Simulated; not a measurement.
## Ca3GeO (Pm-3m): a soft mode frozen in

Which phase does Ca3GeO (Pm-3m) fall into along its unstable mode, and how much energy does it gain?

Program: an electronic-structure code. Level of theory: DFT PBEsol, scalar-relativistic, plane waves, PAW; PAW set soft_1. Results are calculated unless marked as measured.

This is a report of a sequence of runs, with most program output left out.

## (1) Set-up

Symmetry: Pm-3m, No. 221, cubic system. The conventional cell has a = 4.670 Å, b = 4.670 Å, c = 4.670 Å, α = 90.00°, β = 90.00°, γ = 90.00°. Nearest to Ca lie 2 O at 2.33 Å. Nearest to Ge lie 12 Ca at 3.30 Å. Nearest to O lie 6 Ca at 2.33 Å. Farther neighbours and most contacts between anions are not listed.

## (2) The dispersion

The cell comes from relaxations at this level that are not shown. Stability and thermal properties need the whole zone. Linear response on a 4×4×4 q mesh gives force constants as far as a supercell of that size would.

input.yaml reads:

```yaml
crystal:
  lattice:
    - [4.6696542731, 0.0, 0.0]
    - [0.0, 4.6696542731, 0.0]
    - [0.0, 0.0, 4.6696542731]
  atoms:
    - { symbol: Ca, position: [0.5, 0.5, 0.0] }
    - { symbol: Ca, position: [0.0, 0.5, 0.5] }
    - { symbol: Ca, position: [0.5, 0.0, 0.5] }
    - { symbol: Ge, position: [0.0, 0.0, 0.0] }
    - { symbol: O, position: [0.5, 0.5, 0.5] }
kpoints:
  mp_grid: { grid: [8, 8, 8] }
hamiltonian:
  xc: pbesol
  pseudopotentials: { kind: paw, paw: { folder: soft_1 }, xc_functional: pbe }
scf:
  occupations: { method: methfessel_paxton, width: 0.2 }
output:
  eigenvalues: true
phonons:
  method: dfpt
  qmesh: [4, 4, 4]
  temperatures: { t_max: 1000, t_step: 50 }
  qpath:
    path:
      - [[0.0, 0.0, 0.0], [0.0, 0.5, 0.0], [0.5, 0.5, 0.0], [0.0, 0.0, 0.0], [0.5, 0.5, 0.5], [0.0, 0.5, 0.0]]
      - [[0.5, 0.5, 0.5], [0.5, 0.5, 0.0]]
    npoints: 10
```

The run is started by

```console
dft run input.yaml --threads 4 --pin off --max-ram 10240MiB --backend cpu --events-out ev --progress --plain --runs-dir out
```

Run time: 13 min. Hardware: 4 threads of Intel Xeon Platinum 8488C (Sapphire Rapids), shared host; peak memory 3.9 GiB; 48 min of CPU time.

Numbers from this step:

* volume per atom: 20.36 Å³
* gap on the k-mesh: 0 eV
* sum-rule residual before enforcement: 2.85e-4 eV/Å²
* lowest frequency on the path: -40.30 cm⁻¹
* point group: m-3m
* highest frequency on the path or at a solved wavevector: 422.8 cm⁻¹
* highest optical mode at the zone centre (no LO-TO term): 342.5 cm⁻¹
* lowest optical zone-centre mode: 109.0 cm⁻¹
* lowest mode on the q mesh (acoustic modes at Γ apart): -40.3 cm⁻¹

Frequencies (cm⁻¹) solved at each irreducible wavevector; negative means imaginary. Frequencies by wavevector, by row:

| q in reciprocal lattice units | star | mode 1 | mode 2 | mode 3 | mode 4 | mode 13 | mode 14 | mode 15 |
| --- | --- | --- | --- | --- | --- | --- | --- | --- |
| 0 0 0 | 1 | 0 | 0 | 0 | 109 | 342.5 | 342.5 | 342.5 |
| 0 0 0.25 | 6 | 63.7 | 63.7 | 96.9 | 112.7 | 344.4 | 344.4 | 403.6 |
| 0 0 -0.5 | 3 | 99.1 | 99.1 | 99.2 | 99.2 | 346.2 | 346.2 | 422.6 |
| 0 0.25 0.25 | 12 | 75.1 | 84.9 | 110.9 | 111.8 | 344.9 | 359.9 | 393.5 |
| 0 0.25 -0.5 | 12 | 74.6 | 100.8 | 113 | 119.6 | 345.3 | 367.3 | 397.8 |
| 0 -0.5 -0.5 | 3 | -29.4 | 102.4 | 118 | 118 | 344.6 | 380.4 | 380.4 |
| 0.25 0.25 0.25 | 8 | 76.7 | 76.7 | 92.6 | 114.5 | 362.1 | 362.1 | 390.4 |
| 0.25 0.25 -0.5 | 12 | 67.5 | 79.7 | 85.2 | 111.2 | 364.6 | 379.9 | 389.6 |
| 0.25 -0.5 -0.5 | 6 | -34.7 | 71.9 | 71.9 | 111.1 | 383.6 | 383.6 | 383.9 |
| -0.5 -0.5 -0.5 | 1 | -40.3 | -40.3 | -40.3 | 116.5 | 387.5 | 387.5 | 387.5 |

Interpolated from a 4×4×4 q mesh. Phonon branches along the path, in cm⁻¹:

| point | branch 1 | branch 2 | branch 3 | branch 4 | branch 12 | branch 13 | branch 14 | branch 15 |
| --- | --- | --- | --- | --- | --- | --- | --- | --- |
| Γ | 0 | 0 | 0 | 109 | 262 | 342 | 342 | 342 |
| halfway | 64 | 64 | 97 | 113 | 273 | 344 | 344 | 404 |
| X | 99 | 99 | 99 | 99 | 276 | 346 | 346 | 423 |
| halfway | 75 | 101 | 113 | 120 | 306 | 345 | 367 | 398 |
| M | -29 | 102 | 118 | 118 | 336 | 345 | 380 | 380 |
| halfway | 75 | 85 | 111 | 112 | 293 | 345 | 360 | 394 |
| Γ | 0 | 0 | 0 | 109 | 262 | 342 | 342 | 342 |
| halfway | 77 | 77 | 93 | 114 | 304 | 362 | 362 | 390 |
| R | -40 | -40 | -40 | 116 | 370 | 388 | 388 | 388 |
| halfway | 68 | 80 | 85 | 111 | 313 | 365 | 380 | 390 |
| X | 99 | 99 | 99 | 99 | 276 | 346 | 346 | 423 |
| jump to R | -40 | -40 | -40 | 116 | 370 | 388 | 388 | 388 |
| halfway | -35 | 72 | 72 | 111 | 332 | 384 | 384 | 384 |
| M | -29 | 102 | 118 | 118 | 336 | 345 | 380 | 380 |

Symmetry leaves 10 wavevectors to solve. The lowest mode among them, the acoustic zeros apart, lies at q = (-0.5, -0.5, -0.5) and is imaginary, 40.3i cm⁻¹, so the energy falls along it.

## (3) The mode frozen in, largest atomic shift 0 Å

The mode followed lies at q = (-0.5, -0.5, -0.5) with frequency 40.3i cm⁻¹ and is 3-fold degenerate, the softest among the wavevectors solved. At small amplitude the distorted cell has space group no. 140 by a symmetry search on the positions. The undistorted cell that holds it gives the zero of energy on the same k mesh.

System of this step: Ca3GeO. It takes space group Pm-3m (No. 221, cubic). Conventional cell: a = 4.670 Å, b = 4.670 Å, c = 4.670 Å, α = 90.00°, β = 90.00°, γ = 90.00°. Nearest to Ca lie 2 O at 2.33 Å. Nearest to Ge lie 12 Ca at 3.30 Å. O has 6 Ca at 2.33 Å nearest. Farther neighbours and most contacts between anions are not listed.

input.yaml, the sections that differ from step 2:

```yaml
crystal:
  lattice:
    - [4.6696542731, 4.6696542731, 0.0]
    - [4.6696542731, 0.0, 4.6696542731]
    - [4.6696542731, 0.0, -4.6696542731]
  atoms:
    - { symbol: Ca, position: [0.5, 0.0, 0.0] }
    - { symbol: Ca, position: [0.5, 0.5, 0.5] }
    - { symbol: Ca, position: [0.5, 0.0, 0.5] }
    - { symbol: Ca, position: [0.5, 0.5, 0.0] }
    - { symbol: Ca, position: [0.0, 0.5, 0.0] }
    - { symbol: Ca, position: [0.0, 0.0, 0.5] }
    - { symbol: Ge, position: [0.0, 0.0, 0.0] }
    - { symbol: Ge, position: [0.0, 0.5, 0.5] }
    - { symbol: O, position: [0.5, 0.25, 0.75] }
    - { symbol: O, position: [0.5, 0.75, 0.25] }
output:
  forces: true
  stress: true
  eigenvalues: true
# kpoints, hamiltonian, scf: as in step 2
# phonons: removed
```

It took 5.1 s on 4 threads; peak memory 0.76 GiB.

Numbers from this step:

* pressure: 0.003102 GPa
* energy from the undistorted cell: 0 meV/atom

The run ends at a pressure of 0.00 GPa.

## (4) The mode frozen in, largest atomic shift 0.22 Å

The atoms are moved along the unstable eigenvector, the largest shift by 0.22 Å, with the cell fixed.

input.yaml, the sections that differ from step 3:

```yaml
crystal:
  lattice:
    - [4.6696542731, 4.6696542731, 0.0]
    - [4.6696542731, 0.0, 4.6696542731]
    - [4.6696542731, 0.0, -4.6696542731]
  atoms:
    - { symbol: Ca, position: [0.5, -0.0235563478, -0.0235563478] }
    - { symbol: Ca, position: [0.5, 0.5235563478, 0.5235563478] }
    - { symbol: Ca, position: [0.5, 0.0235563478, 0.4764436522] }
    - { symbol: Ca, position: [0.5, 0.4764436522, 0.0235563478] }
    - { symbol: Ca, position: [0.0, 0.5, 0.0] }
    - { symbol: Ca, position: [0.0, 0.0, 0.5] }
    - { symbol: Ge, position: [0.0, 0.0, 0.0] }
    - { symbol: Ge, position: [0.0, 0.5, 0.5] }
    - { symbol: O, position: [0.5, 0.25, 0.75] }
    - { symbol: O, position: [0.5, 0.75, 0.25] }
# kpoints, hamiltonian, scf, output: as in step 3
```

Run time: 11 s. Hardware: 4 threads; peak memory 0.93 GiB.

This step gave:

| Property | Result |
| --- | --- |
| pressure | 0.06724 GPa |
| energy from the undistorted cell | -1.232 meV/atom |

The energy, extrapolated to zero smearing, is -1.23 meV/atom against the undistorted cell.

The run ends at a pressure of 0.07 GPa, with forces up to 0.0046 eV/Å.

## (5) Energy along the mode, all amplitudes (two of the runs are shown above)

An imaginary frequency means negative curvature, so the energy should fall and then rise again as anharmonic terms take over.

This step gave:

| Quantity | Value |
| --- | --- |
| depth at the lowest point sampled | 1.232 meV/atom |
| largest atomic shift at that point | 0.22 Å |

Table of energy from the parent by largest atomic shift:

| largest atomic shift (Å) | energy from the parent (meV/atom) |
| --- | --- |
| 0.000 | 0 |
| 0.040 | -0.074 |
| 0.080 | -0.281 |
| 0.140 | -0.747 |
| 0.220 | -1.23 |
| 0.320 | -0.201 |
| 0.450 | 8.26 |

Displacement at unit largest shift by atom:

| atom | x (Å) | y (Å) | z (Å) | size |
| --- | --- | --- | --- | --- |
| Ca1 | -1.00 | 0.00 | 0.00 | 1.00 |
| Ca2 | 1.00 | 0.00 | 0.00 | 1.00 |
| Ca3 | 0.00 | 0.00 | 1.00 | 1.00 |
| Ca4 | 0.00 | 0.00 | -1.00 | 1.00 |
| Ca5 | 0.00 | 0.00 | 0.00 | 0.00 |
| Ca6 | 0.00 | 0.00 | 0.00 | 0.00 |
| Ge7 | 0.00 | 0.00 | 0.00 | 0.00 |
| Ge8 | 0.00 | 0.00 | 0.00 | 0.00 |
| O9 | 0.00 | 0.00 | 0.00 | 0.00 |
| O10 | 0.00 | 0.00 | 0.00 | 0.00 |

The lowest of the steps tried is at 0.22 Å, 1.23 meV/atom below the parent; the bottom of the well need not coincide with a step.

## (6) Relaxing from the distorted cell

Starting from the lowest point found, all atoms and the cell are let go, so that strain and other modes of the same symmetry can join in.

input.yaml, as its differences from that of step 4:

```diff
@@ -27 +27,6 @@
   eigenvalues: true
+relax:
+  adjacent_minimum: "off"
+  f_tol: 0.002
+  max_steps: 120
+  cell: { stress_tol: 0.03 }
```

Elapsed: 60 s, on 4 threads; peak memory 0.98 GiB.

Relaxation path:

| step | energy less that of the first step (eV) | largest force component (eV/Å) | pressure (GPa) | volume (Å³) |
| --- | --- | --- | --- | --- |
| 1 | 0.0000 | 0.0046 | 0.07 | 203.65 |
| 2 | -0.0006 | 0.0059 | -0.01 | 203.89 |
| 3 | -0.0007 | 0.0046 | 0.01 | 203.83 |
| 4 | -0.0005 | 0.0091 | 0.01 | 203.90 |
| 5 | -0.0008 | 0.0008 | 0.00 | 203.88 |
| 6 | -0.0008 | 0.0001 | 0.00 | 203.89 |
| 7* | -0.0009 | 0.0001 | 0.00 | 203.89 |

Relaxation steps marked * repeat the geometry before them on a plane-wave basis chosen anew for their cell, so energy and pressure can jump there. Relaxation step 4 was tried and not accepted.

Forces are held to the 16 operations that the run works with; a distortion that breaks them can't arise in this run.

| conventional cell, symmetrised | before | after | change |
| --- | --- | --- | --- |
| a (Å) | 6.604 | 6.598 | -0.1 % |
| b (Å) | 6.604 | 6.598 | -0.1 % |
| c (Å) | 9.339 | 9.368 | +0.3 % |
| volume (Å³/atom) | 20.36 | 20.39 | +0.1 % |

The atoms that moved most (Å, as changes of fractional coordinates times the final cell):

| atom | dx | dy | dz | length |
| --- | --- | --- | --- | --- |
| Ca2 | 0.018 | 0.000 | 0.000 | 0.018 |
| Ca1 | -0.018 | 0.000 | 0.000 | 0.018 |
| Ca3 | 0.000 | 0.000 | 0.018 | 0.018 |
| Ca4 | 0.000 | 0.000 | -0.018 | 0.018 |

The relaxed structure:

```cif
data_structure
_symmetry_space_group_name_H-M 'P 1'
_symmetry_Int_Tables_number 1
_cell_length_a 6.6109
_cell_length_b 6.5976
_cell_length_c 6.5976
_cell_angle_alpha 90.000
_cell_angle_beta 60.067
_cell_angle_gamma 60.067
_cell_volume 203.89
loop_
_atom_site_label
_atom_site_type_symbol
_atom_site_fract_x
_atom_site_fract_y
_atom_site_fract_z
_atom_site_occupancy
Ca1 Ca 0.50000 0.97452 0.97452 1
Ca2 Ca 0.50000 0.52548 0.52548 1
Ca3 Ca 0.50000 0.02548 0.47452 1
Ca4 Ca 0.50000 0.47452 0.02548 1
Ca5 Ca 0.00000 0.50000 0.00000 1
Ca6 Ca 0.00000 0.00000 0.50000 1
Ge7 Ge 0.00000 0.00000 0.00000 1
Ge8 Ge 0.00000 0.50000 0.50000 1
O9 O 0.50000 0.25000 0.75000 1
O10 O 0.50000 0.75000 0.25000 1
```

Numbers from this step:

| Quantity | Value |
| --- | --- |
| pressure | 0.001051 GPa |
| volume per atom | 20.39 Å³ |
| gap on the k-mesh | 0.03662 eV |

The distorted start has space group I4/mcm; the relaxation ends in I4/mcm.

## (7) The new phase in its own primitive cell

The relaxed structure is symmetrised, reduced to its primitive cell and relaxed tightly, as its phonons need.

input.yaml, the sections that differ from step 6:

```yaml
crystal:
  lattice:
    - [-3.2988093533, 3.2988093533, 4.6840306893]
    - [3.2988093533, -3.2988093533, 4.6840306893]
    - [3.2988093533, 3.2988093533, -4.6840306893]
  atoms:
    - { symbol: Ca, position: [0.7754826536, 0.2754826536, 0.0509653072] }
    - { symbol: Ca, position: [0.2245173464, 0.7245173464, 0.9490346928] }
    - { symbol: Ca, position: [0.2754826536, 0.2245173464, 0.5] }
    - { symbol: Ca, position: [0.7245173464, 0.7754826536, 0.5] }
    - { symbol: Ca, position: [0.75, 0.75, 0.0] }
    - { symbol: Ca, position: [0.25, 0.25, 0.0] }
    - { symbol: Ge, position: [0.75, 0.25, 0.5] }
    - { symbol: Ge, position: [0.25, 0.75, 0.5] }
    - { symbol: O, position: [0.0, 0.0, 0.0] }
    - { symbol: O, position: [0.5, 0.5, 0.0] }
relax:
  adjacent_minimum: "off"
  f_tol: 0.001
  max_steps: 60
  cell: { stress_tol: 0.01 }
# kpoints, hamiltonian, scf, output: as in step 6
```

The job ended after 18 s (4 threads; peak memory 0.96 GiB; 71 s of CPU time).

Little changed from the start: no atom moved by 0.005 Å and no cell edge by 0.1 %.

Numbers from this step:

```yaml
gap_on_the_k_mesh: 0.03663 eV
direct_gap_on_mesh: 0.03663 eV
```

The largest force component left is 0.042 meV/Å and the pressure is 0.001 GPa, within the tolerances set. The cell now holds 20.39 Å³/atom.

## (8) Modes of the new phase

A relaxed structure may still be a saddle point, so its zone-centre modes are computed. No field response is asked, and the gap on the mesh is small against the smearing.

input.yaml, as its differences from that of step 7:

```diff
@@ -24,9 +24,4 @@
 output:
-  forces: true
-  stress: true
   eigenvalues: true
-relax:
-  adjacent_minimum: "off"
-  f_tol: 0.001
-  max_steps: 60
-  cell: { stress_tol: 0.01 }
+phonons:
+  method: dfpt
```

Run time: 23 min. Hardware: 4 threads; peak memory 6.8 GiB.

Numbers from this step:

* sum-rule residual before enforcement: 4.24e-5 eV/Å²
* point group: 4/mmm
* highest optical mode at the zone centre (no LO-TO term): 381.9 cm⁻¹
* lowest optical zone-centre mode: -11.1 cm⁻¹

Patterns of degenerate modes are one choice out of their space. The modes at Γ (shares of kinetic energy by element, %) (negative means imaginary):

| mode | frequency (cm⁻¹) | symmetry | Ca % | Ge % | O % |
| --- | --- | --- | --- | --- | --- |
| 1 | -11.1 | Eg | 100 | 0 | 0 |
| 2 | -11.1 | Eg | 100 | 0 | 0 |
| 3 | 0.0 | acoustic | 58 | 35 | 8 |
| 4 | 0.0 | acoustic | 58 | 35 | 8 |
| 5 | 0.0 | acoustic | 58 | 35 | 8 |
| 6 | 57.8 | A1g | 100 | 0 | 0 |
| 7 | 118.1 | Eu | 36 | 63 | 1 |
| 8 | 118.1 | Eu | 36 | 63 | 1 |
| 9 | 118.7 | Eg | 0 | 100 | 0 |
| 10 | 118.7 | Eg | 0 | 100 | 0 |
| 11 | 125.2 | B2g | 0 | 100 | 0 |
| 12 | 125.7 | A2u | 34 | 65 | 1 |
| 13 | 138.8 | Eu | 98 | 2 | 0 |
| 14 | 138.8 | Eu | 98 | 2 | 0 |
| 15 | 142.8 | B1u | 100 | 0 | 0 |
| 16 | 197.6 | A2g | 100 | 0 | 0 |
| 17 | 197.7 | B1g | 100 | 0 | 0 |
| 18 | 217.8 | Eg | 100 | 0 | 0 |
| 19 | 217.8 | Eg | 100 | 0 | 0 |
| 20 | 223.7 | B2g | 100 | 0 | 0 |
| 21 | 261.5 | A2u | 89 | 0 | 10 |
| 22 | 261.6 | Eu | 90 | 0 | 10 |
| 23 | 261.6 | Eu | 90 | 0 | 10 |
| 24 | 332.9 | Eu | 18 | 0 | 81 |
| 25 | 332.9 | Eu | 18 | 0 | 81 |
| 26 | 334.2 | A2u | 19 | 0 | 81 |
| 27 | 363.9 | A2g | 100 | 0 | 0 |
| 28 | 379.4 | Eu | 0 | 0 | 100 |
| 29 | 379.4 | Eu | 0 | 0 | 100 |
| 30 | 381.9 | A1u | 0 | 0 | 100 |

Displacements in mode 6 (57.8 cm⁻¹), the largest set to 1:
```
Ca1 -1.00 -1.00  0.00
Ca2  1.00  1.00  0.00
Ca3  1.00 -1.00  0.00
Ca4 -1.00  1.00  0.00
Ca5  0.00  0.00  0.00
Ca6  0.00  0.00  0.00
Ge7  0.00  0.00  0.00
Ge8  0.00  0.00  0.00
O9   0.00  0.00  0.00
O10  0.00  0.00  0.00
```

Displacements in mode 9 (118.7 cm⁻¹), the largest set to 1:
```
Ca1  0.00  0.00  0.05
Ca2  0.00  0.00 -0.05
Ca3  0.00  0.00 -0.03
Ca4  0.00  0.00  0.03
Ca5  0.01 -0.06  0.00
Ca6 -0.01  0.06  0.00
Ge7  0.26  1.00  0.00
Ge8 -0.26 -1.00  0.00
O9   0.00  0.00  0.00
O10  0.00  0.00  0.00
```

Before it was imposed, the acoustic sum rule was missed by 4.2e-5 eV/Å². Small misses are needed for a sound result but don't prove that mesh and cutoff are converged. The lowest optical mode is imaginary, 11.1i cm⁻¹, so the energy falls along it.

## (9) Outcome

* unstable mode of the parent: q = (-0.5, -0.5, -0.5), 40i cm⁻¹
* depth at the lowest point sampled: 1.23 meV/atom
* largest atomic shift at that point: 0.22 Å
* space group reached (within 0.01 Å): I4/mcm
* energy gained over the parent (first relaxation, on the mesh of the frozen mode): 1.32 meV/atom
* volume per atom, phase reached: 20.4 Å³
* gap on the k-mesh, phase reached: 0.0366 eV
* lowest optical zone-centre mode, phase reached: -11.1 cm⁻¹
* highest optical mode at the zone centre (no LO-TO term), phase reached: 382 cm⁻¹

**Reading.** Along this mode the structure falls into I4/mcm, 1.32 meV/atom below the parent. At the parent's cell the well is 1.232 meV/atom deep on the steps tried, with its lowest point at a shift of 0.22 Å. Relaxing atoms and cell changes the gain by +0.09 meV/atom against the lowest step (energies at zero smearing). The new phase still has an imaginary mode at the zone centre of its cell, so it is a saddle point on the way to a lower structure. Of the 4 patterns followed to their end from this parent, this one ends 0.105 meV/atom above the lowest, R-3c. Another end point lies within 1 meV/atom; how such a difference moves with mesh and cutoff was not tested. Each path keeps the symmetry of its pattern, so a lower phase may lie along a pattern not tried. With no gap, or one that is small against the smearing, the frequencies hang on the k mesh and the smearing, most of all near Kohn anomalies. The PAW files were made for PBE and serve the other functionals too.

[Logs are printed without paths, hosts, clocks, repeated set-up lines and the standing remarks that a program may print on its own settings, such as how far it seeks lower states.]

[Hosts, paths, dates, database ids (printed as entryN), source tags and the programs' standing remarks are cut or masked in the printed files.]
